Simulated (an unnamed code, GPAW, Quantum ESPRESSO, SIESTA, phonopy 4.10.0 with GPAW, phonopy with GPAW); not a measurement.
# H (Fm-3m): bases and programs for finite displacements, part 2 of 3

Aim: the phonons of H (Fm-3m) from the forces of several programs and bases.

unnamed code; DFT LDA, scalar-relativistic, plane waves, PAW (first level; the others are named where they enter).

So far. Step 4 (Relaxation): Little changed from the start: no atom moved by 0.005 Å and no cell edge by 0.1 %. Step 5 (Tight relaxation): The pressure is down to 0.002 GPa, small enough for phonons.

## Step 6: Reference phonons by linear response

Linear response needs no supercell and no finite shift, so it serves as the reference.

input.yaml reads:

```yaml
crystal:
  lattice:
    - [-2.3242010574, 0.0, 2.3242010574]
    - [0.0, 2.3242010574, 2.3242010574]
    - [-2.3242010574, 2.3242010574, 0.0]
  atoms:
    - { symbol: H, position: [0.0, 0.0, 0.0], spin: 1.0 }
kpoints:
  mp_grid: { grid: [9, 9, 9] }
hamiltonian:
  xc: lda
scf:
  occupations: { method: gaussian, width: 0.02 }
output:
  eigenvalues: true
  populations: true
magnetization:
  spin_polarized: true
phonons:
  method: dfpt
  qmesh: [3, 3, 3]
  temperatures: { t_max: 1000, t_step: 50 }
  qpath:
    path:
      - [[0.0, 0.0, 0.0], [0.0, 0.5, 0.5], [0.0, 0.625, 0.375]]
      - [[-0.375, 0.375, 0.0], [0.0, 0.0, 0.0], [0.0, 0.5, 0.0], [-0.25, 0.5, 0.25], [0.0, 0.5, 0.5]]
    npoints: 12
  dielectric: false
```

The run is started by

```sh
dft run input.yaml --threads 4 --pin off --max-ram 9216MiB --backend cpu --events-out ev --progress --plain --runs-dir out
```

Numbers of over 12 decimals in the logs are rounded to 6 here.

Output:

```text
[...]
Crystal: 1 atoms, lattice volume = 25.110 Å³
Basis set: ecut = 420 eV, 531 PW (Γ), exchange–correlation on 48×48×48 points (8 copies of the dense FFT grid, shifted against one another)
Bands: 5, of which v1, the nominal top of the filled ones, is band 1 counted from 1 (0 counted from 0)
Symmetry: 48 space group operations
[...]
k-points: 35 of 729
[...]
Starting moments: Σ|m| = 1 μB on 1 of 1 site
[...]
SCF 1 converged in 14 iterations: F = -13.061502 eV  dr2 = 3.87e-26
[...]
SCF iter   2: F=-13.061502 eV  HF=-13.061502 eV  |F-HF|=7.11e-15  |Δ(HF+E_count)|=  1.46e-10  Δρ=1.07e-8 (↑1.07e-8 ↓1.10e-17)  dr2=1.10e-14  dr2_m=6.61e-15  M=1.000 μB ∫|m|=1.000 μB  ethr=1.00e-12  ⟨swp⟩=1.7  Hψ=927  notcnv=0
SCF 2 converged in 2 iterations: F = -13.061502 eV  dr2 = 1.10e-14
NSCF: frozen V_eff on 35 k-points
[...]
DFPT response loops at q = (0, 0, 0) (fractional): preconditioner auto → none (the input reference at scf.mixing.eps_inf says where Resta's filter doesn't serve); β = 0.30; Anderson in place of MSR1
[...]
WARN: phonons: 1236 modes above zero would be rigid motions if what is in doubt were free, and are counted in the zero-point energy, free energy, entropy and heat capacity. With what each adds to F at 1000 K, by the weight of its row in the mesh: 34.38 cm⁻¹ (-0.000 eV; rigid weight 1.000, of which rotation 0.000), 39.11 cm⁻¹ (-0.000 eV; rigid weight 1.000, of which rotation 0.000), 47.06 cm⁻¹ (-0.000 eV; rigid weight 1.000, of which rotation 0.000), 54.15 cm⁻¹ (-0.000 eV; rigid weight 1.000, of which rotation 0.000), 56.71 cm⁻¹ (-0.000 eV; rigid weight 1.000, of which rotation 0.000), 60.84 cm⁻¹ (-0.000 eV; [rest of the remark cut]
SCF converged after 2 iterations
Magnetization: 1.0000 μB (1.0000 up, 0.0000 down)
Absolute magnetization: 1.0000 μB (∫|ρ↑−ρ↓|, with the PAW one-centre terms)
[...]
Per-site moments (μB) at R_I (Å): [(0.910627, 1.355853)]
Free energy (F): -13.061502 eV
[...]
Internal energy: -13.061502 eV  (E = F + TS)
E sigma→0 (E₀):  -13.061502 eV
Fermi energy:    -4.914800 eV
[...]
--- Band table (eV; the first three rows and the last of 70) ---
[...]
--- Phonons (Γ-DFPT): 1 representative perturbation + reference (Σ response iterations 2) ---
  ASR residual: 1.160e-5 → 0.000e0 eV/Å²; symmetrization residual: 3.679e-15 eV/Å²
  ASR residual per site (eV/Å²): 1.16e-5
  Γ frequencies (cm⁻¹): 0.00 0.00 0.00
--- Phonons (arbitrary-q DFPT): 4 irreducible q on the 3×3×3 mesh ---
  q = [0.0000, 0.0000, 0.0000] (star 1, of the zone-centre solve; hermiticity 2.69e-10, symmetrization 2.04e-10): 0.00 0.00 0.00
  q = [0.0000, 0.0000, 0.3333] (star 8, 1 solved perturbation on 405 of 729 k-point pairs; hermiticity 5.90e-14, symmetrization 2.80e-13): 109.15 109.15 207.83
  q = [0.0000, 0.3333, 0.3333] (star 6, 2 solved perturbations in 360 linear systems a pass and spin channel, the states on 225 of 729 k-point pairs; hermiticity 4.54e-14, symmetrization 1.06e-13): 159.15 159.15 203.27
[...]
sum rule: each row above includes the acoustic sum rule's correction from the zone centre's row sums; it moved no ω² by more than (1.77 cm⁻¹)²
  mesh force constants: q→R imaginary residual 1.31e-16; ASR residual 1.160e-5 → 0.000e0 eV/Å²; symmetrization residual 1.110e-16 eV/Å²
  interpolated dispersion: 74 rows × 3 modes
  density of states and harmonic sums: on the 24×24×24 q-mesh, interpolated from the force constants of a 3×3×3 supercell (no non-analytic term)
  largest difference from the sums on the solved wave vectors: F 2.28e-2 eV, S 3.24e-5 and C_V 9.56e-6 eV/K
  zero-point energy: 0.031012 eV/cell   skipped modes (ω ≤ 0): 3   rigid motions above zero, counted: 1236   left out of the sums: 7.23e-5 of the cell's modes: C_V's classical limit lies that fraction below 3 k_B per atom; for a crystal, a wire or a layer, F and S can be off by more, and a phonons.interpolated_qmesh denser along its periods is the remedy for the sampling
--- Löwdin populations: 1 site ---
  site symbol       q [e]    m [muB]
     0      H      0.9991     0.9991
  spilling = 0.000946 (of n_electrons = 1.000000)
```

Elapsed: 3.6 s, on 4 threads of Intel Xeon Platinum 8259CL at 2.50GHz (Skylake/Cascade Lake), shared host; peak memory 0.52 GiB.

Worked out from the results:

| Quantity | Value |
| --- | --- |
| gap on the k-mesh | 1.172 eV |
| sum-rule residual before enforcement | 1.16e-5 eV/Å² |
| lowest frequency on the path | 0 cm⁻¹ |
| share of modes beyond 3i cm⁻¹ on the dense interpolated mesh | 0 |
| mean frequency | 166.8 cm⁻¹ |
| Debye temperature (second moment) | 319 K |
| logarithmic mean frequency | 160.4 cm⁻¹ |
| lowest mode on the q mesh (acoustic ones at the zone centre apart) | 109.2 cm⁻¹ |
| zero-point energy per atom | 31.01 meV |
| heat capacity at 300 K | 23.58 J/(mol atoms K) |
| vibrational entropy at 300 K | 32.17 J/(mol atoms K) |

Frequencies (cm⁻¹) at each irreducible wavevector; negative means imaginary. Frequencies by wavevector:

| q (fractions) | star | mode 1 | mode 2 | mode 3 |
| --- | --- | --- | --- | --- |
| 0 0 0 | 1 | 0 | 0 | 0 |
| 0 0 0.3333 | 8 | 109.2 | 109.2 | 207.8 |
| 0 0.3333 0.3333 | 6 | 159.2 | 159.2 | 203.3 |
| 0 0.3333 -0.3333 | 12 | 153.2 | 206 | 207.5 |

The lowest mode on the 3×3×3 mesh, acoustic ones at Γ apart, lies at 109 cm⁻¹.

## Step 7: The level's own cell, Quantum ESPRESSO LDA

A level has its own equilibrium cell, which is sought here; levels that aren't relaxed below take the first one's cell. Plane waves with collinear spin potentials: the basis doesn't move with the atoms and converges with the cutoff.

This step: DFT LDA, scalar-relativistic, plane waves, PseudoDojo norm-conserving pseudopotentials, collinear spin (Quantum ESPRESSO 7.5).

relax.py reads:

```python
import os
import numpy as np
from ase.io import read, write
from ase.calculators.espresso import Espresso, EspressoProfile
from ase.constraints import FixSymmetry
from ase.optimize import BFGS
from ase.filters import FrechetCellFilter

moments = [1.0]
def calculator(label):
    return Espresso(profile=EspressoProfile(command='mpirun -n 4 pw.x -nk 4', pseudo_dir=os.path.abspath('pseudo')), directory=label,
                    pseudopotentials={'H': 'H.upf'}, kpts=(8, 8, 8),
                    input_data=dict(ecutwfc=77.0, ecutrho=308.0, occupations='smearing', smearing='gaussian', degauss=0.002, conv_thr=1e-10,
                                    mixing_beta=0.4, electron_maxstep=200, tprnfor=True, tstress=True))

atoms = read('POSCAR')
atoms.set_initial_magnetic_moments(moments)
atoms.set_constraint(FixSymmetry(atoms, symprec=1e-3))
atoms.calc = calculator('relax')
opt = BFGS(FrechetCellFilter(atoms), trajectory='relax.traj')
if not opt.run(fmax=0.002, steps=80):
    raise RuntimeError('relaxation not converged')
print('cell', atoms.cell.cellpar().round(4), 'volume per atom', round(atoms.get_volume() / len(atoms), 4))
```

POSCAR reads:

```
H 
 1.0000000000000000
    -2.3242010573799030    0.0000000000000000    2.3242010573799030
     0.0000000000000000    2.3242010573799030    2.3242010573799030
    -2.3242010573799030    2.3242010573799030   -0.0000000000000000
 H  
   1
Direct
 -0.0000000000000000  0.0000000000000000 -0.0000000000000000
```

The run is started by

```sh
python relax.py
```

Output:

```text
[clock times left out]
Step          Energy          fmax
BFGS:    0      -13.058258        0.001452
cell [ 3.2869  3.2869  3.2869 60.     60.     60.    ] volume per atom 25.1103
```

Little changed from the start: no atom moved by 0.005 Å and no cell edge by 0.1 %.

Worked out from the results:

| Quantity | Value |
| --- | --- |
| site moments | 0.911 μB |

Its volume is that of the first level within 0.05 %. The cutoff is raised for this step, since the stress converges more slowly than the forces and a low one would shrink the cell.

## Step 8: Displaced cells, Quantum ESPRESSO LDA (own cell)

Moving one atom of a 3×3×3 supercell by 0.03 Å and reading all forces gives a row of force constants; symmetry keeps the number of cells small.

forces.py reads:

```python
import os
import numpy as np
from ase.io import read, write
from ase.calculators.espresso import Espresso, EspressoProfile
from glob import glob

moments = [1.0]
def calculator(label):
    return Espresso(profile=EspressoProfile(command='mpirun -n 4 pw.x -nk 4', pseudo_dir=os.path.abspath('pseudo')), directory=label,
                    pseudopotentials={'H': 'H.upf'}, kpts=(3, 3, 3),
                    input_data=dict(ecutwfc=62.0, ecutrho=248.0, occupations='smearing', smearing='gaussian', degauss=0.002, conv_thr=1e-10,
                                    mixing_beta=0.4, electron_maxstep=200, tprnfor=True, tstress=False))

forces = []
for name in sorted(glob('POSCAR-*')):
    atoms = read(name, format='vasp')
    atoms.set_initial_magnetic_moments(np.repeat(moments, 27))
    atoms.calc = calculator(name.replace('POSCAR', 'disp'))
    forces.append(atoms.get_forces())
    print(name, 'energy', round(atoms.get_potential_energy(), 6), 'eV  largest force', round(float(abs(forces[-1]).max()), 5), 'eV/A', flush=True)
np.save('forces.npy', np.array(forces))
```

POSCAR reads:

```
H 
 1.0000000000000000
    -2.3242010999999985    0.0000000000000000    2.3242010999999985
     0.0000000000000000    2.3242010999999985    2.3242010999999985
    -2.3242010999999985    2.3242010999999985    0.0000000000000000
 H  
   1
Direct
 -0.0000000000000000  0.0000000000000000 -0.0000000000000000
```

displace.py reads:

```python
import phonopy
from phonopy.interface.calculator import read_crystal_structure, write_supercells_with_displacements

cell, info = read_crystal_structure('POSCAR', interface_mode='vasp')
cell.magnetic_moments = [1.0]
ph = phonopy.Phonopy(cell, supercell_matrix=[3, 3, 3], primitive_matrix='P')
ph.generate_displacements(distance=0.03)
write_supercells_with_displacements('vasp', ph.supercell, ph.supercells_with_displacements)
ph.save('phonopy_disp.yaml')
print(len(ph.supercells_with_displacements), 'displaced supercells of', len(ph.supercell), 'atoms')
```

The run is started by

```sh
python displace.py
python forces.py
```

Output:

```text

```

Hardware: 4 MPI ranks.

The run was cut off at its time limit.

The time allotted to this level ran out, so this level gives no phonons.

## Step 9: The level's own cell, SIESTA LDA SZ

A level has its own equilibrium cell, which is sought here; levels that aren't relaxed below take the first one's cell. Strictly confined atomic orbitals (SZ) keep the basis small; forces then carry an error of the basis and a ripple from the real-space grid.

This step: DFT LDA, numerical atomic orbitals (SZ), PseudoDojo norm-conserving pseudopotentials converted to PSML, collinear spin (SIESTA 5.4.2).

relax.py reads:

```python
import os
import numpy as np
from ase.io import read, write
from ase.units import Rydberg
from ase.calculators.siesta import Siesta
from ase.calculators.siesta.parameters import Species
from ase.constraints import FixSymmetry
from ase.optimize import BFGS
from ase.filters import FrechetCellFilter

moments = [1.0]
def calculator(label):
    return Siesta(label='siesta', directory=label, command='mpirun -n 4 siesta < PREFIX.fdf > PREFIX.out', xc='PW92', basis_set='SZ',
                  energy_shift=0.01 * Rydberg, mesh_cutoff=800 * Rydberg, spin='collinear', pseudo_path=os.path.abspath('pseudo'), symlink_pseudos=True,
                  species=[Species(symbol=e, basis_set='SZ', pseudopotential=e + '.psml') for e in ['H']],
                  fdf_arguments={'kgrid.MonkhorstPack': ['8 0 0 0.0', '0 8 0 0.0', '0 0 8 0.0'], 'SCF.DM.Tolerance': 1e-6, 'MaxSCFIterations': 200, 'SCF.MustConverge': True,
                                 'ElectronicTemperature': '0.01 eV', 'SCF.Mixer.Weight': 0.2, 'SCF.Mixer.History': 8, 'Diag.ParallelOverK': True,
                                 'Grid.CellSampling': ['0.5 0.5 0.0', '0.5 0.0 0.5', '0.0 0.5 0.5']})

atoms = read('POSCAR')
atoms.set_initial_magnetic_moments(moments)
atoms.set_constraint(FixSymmetry(atoms, symprec=1e-3))
atoms.calc = calculator('relax')
opt = BFGS(FrechetCellFilter(atoms), trajectory='relax.traj')
if not opt.run(fmax=0.002, steps=80):
    raise RuntimeError('relaxation not converged')
print('cell', atoms.cell.cellpar().round(4), 'volume per atom', round(atoms.get_volume() / len(atoms), 4))
```

POSCAR reads:

```
H 
 1.0000000000000000
    -2.3242010573799030    0.0000000000000000    2.3242010573799030
     0.0000000000000000    2.3242010573799030    2.3242010573799030
    -2.3242010573799030    2.3242010573799030   -0.0000000000000000
 H  
   1
Direct
 -0.0000000000000000  0.0000000000000000 -0.0000000000000000
```

The run is started by

```sh
python relax.py
```

Output:

```text
stopping program
Stopping Program from Node:    0
  Proc: [[26153,1],0]
  Errorcode: 1

NOTE: invoking MPI_ABORT causes Open MPI to kill all MPI processes.
You may or may not see output from other processes, depending on
exactly when Open MPI kills them.

"abort". This may have caused other processes in the application to be
terminated by signals sent by prterun (as reported here).
```

Hardware: 4 MPI ranks.

The run ended with an error: “Errorcode: 1”.

The program stopped before it gave forces, so this level gives no phonons.

## Step 10: Displaced cells, GPAW LDA szp(dzp)

Atomic orbitals (szp(dzp)) on a grid make a smaller and less complete basis than plane waves.

This step: DFT LDA, scalar-relativistic, numerical atomic orbitals (szp(dzp)), GPAW PAW setups, collinear spin (GPAW 26.7.0).

forces.py reads:

```python
import os
import numpy as np
from ase.io import read, write
from gpaw import GPAW, FermiDirac
from glob import glob
from ase.parallel import parprint, world

moments = [1.0]
def calculator(label):
    return GPAW(mode='lcao', basis='szp(dzp)', h=0.14, xc='LDA', kpts={'size': (3, 3, 3), 'gamma': True},
                occupations=FermiDirac(0.01), convergence={'density': 1e-7}, maxiter=200, txt=label + '.txt')

forces = []
for name in sorted(glob('POSCAR-*')):
    atoms = read(name, format='vasp')
    atoms.set_initial_magnetic_moments(np.repeat(moments, 27))
    atoms.calc = calculator(name.replace('POSCAR', 'disp'))
    forces.append(atoms.get_forces())
    parprint(name, 'energy', round(atoms.get_potential_energy(), 6), 'eV  largest force', round(float(abs(forces[-1]).max()), 5), 'eV/A', flush=True)
if world.rank == 0:
    np.save('forces.npy', np.array(forces))
```

POSCAR is that of step 9.

displace.py is that of step 8.

The run is started by

```sh
python displace.py
mpirun -n 4 gpaw python forces.py
```

Output:

```text
POSCAR-001 energy -23.525224 eV  largest force 0.00576 eV/A
```

Worked out from the results:

| Quantity | Value |
| --- | --- |
| net force left over, by displaced cell | 1.40e-4 eV/Å |

The largest force component is 0.0058 eV/Å.

## Step 11: From forces to phonons, GPAW LDA szp(dzp)

Forces over shifts give the constants, symmetry fills in the rest, and the drift of the forces is removed so that the acoustic modes vanish at Γ. Only wavevectors that fit the supercell are exact.

phonons.py reads:

```python
import numpy as np
import phonopy

ph = phonopy.load('phonopy_disp.yaml', produce_fc=False, is_nac=False)
f = np.load('forces.npy')
ph.forces = f - f.mean(axis=1, keepdims=True)
ph.produce_force_constants()
ph.symmetrize_force_constants()
ph.run_mesh([3, 3, 3], is_gamma_center=True)
for q, w, x in zip(ph.mesh.qpoints, ph.mesh.weights, ph.mesh.frequencies):
    print('q', np.round(q, 4), 'weight', w, 'THz', np.round(x, 3))
ph.run_mesh([15, 15, 15], is_gamma_center=True)
ph.run_thermal_properties(temperatures=[100, 300], cutoff_frequency=0.05)
for t, F, S, C in zip(*ph.thermal_properties.thermal_properties):
    print(f'T {t:.0f} K  F {F:.3f} kJ/mol  S {S:.3f} J/K/mol  Cv {C:.3f} J/K/mol')
```

The run is started by

```sh
python phonons.py
```

Output:

```text
q [0. 0. 0.] weight 1 THz [-0. -0. -0.]
q [0.3333 0.     0.    ] weight 8 THz [3.177 3.177 5.717]
q [0.3333 0.3333 0.    ] weight 6 THz [4.422 4.422 5.816]
q [-0.3333  0.3333  0.    ] weight 12 THz [4.519 5.933 5.961]
T 100 K  F 2.516 kJ/mol  S 10.237 J/K/mol  Cv 16.351 J/K/mol
T 300 K  F -2.127 kJ/mol  S 33.293 J/K/mol  Cv 23.699 J/K/mol
```

Numbers from this step:

| Quantity | Value |
| --- | --- |
| mean frequency | 159 cm⁻¹ |
| Debye temperature (second moment) | 304 K |
| logarithmic mean frequency | 152.9 cm⁻¹ |
| lowest mode on the q mesh (acoustic ones at the zone centre apart) | 106.0 cm⁻¹ |
| zero-point energy per atom | 29.56 meV |
| heat capacity at 300 K | 23.71 J/(mol atoms K) |
| vibrational entropy at 300 K | 33.32 J/(mol atoms K) |

Frequencies (cm⁻¹) at each irreducible wavevector; negative means imaginary. Frequencies by wavevector:

| q (fractions) | star | mode 1 | mode 2 | mode 3 |
| --- | --- | --- | --- | --- |
| 0 0 0 | 1 | 0 | 0 | 0 |
| 0.3333 0 0 | 8 | 106 | 106 | 190.7 |
| 0.3333 0.3333 0 | 6 | 147.5 | 147.5 | 194 |
| -0.3333 0.3333 0 | 12 | 150.8 | 197.9 | 198.8 |

[end of part 2 of 3]

[Host names and launcher messages were left out of these logs when they were recorded.]

[Logs are printed without paths, hosts, clocks, repeated set-up lines and the standing remarks that a program may print on its own settings, such as how far it seeks lower states.]

[Hosts, paths, dates, database ids (printed as entryN), source tags and the programs' standing remarks are cut or masked in the printed files.]
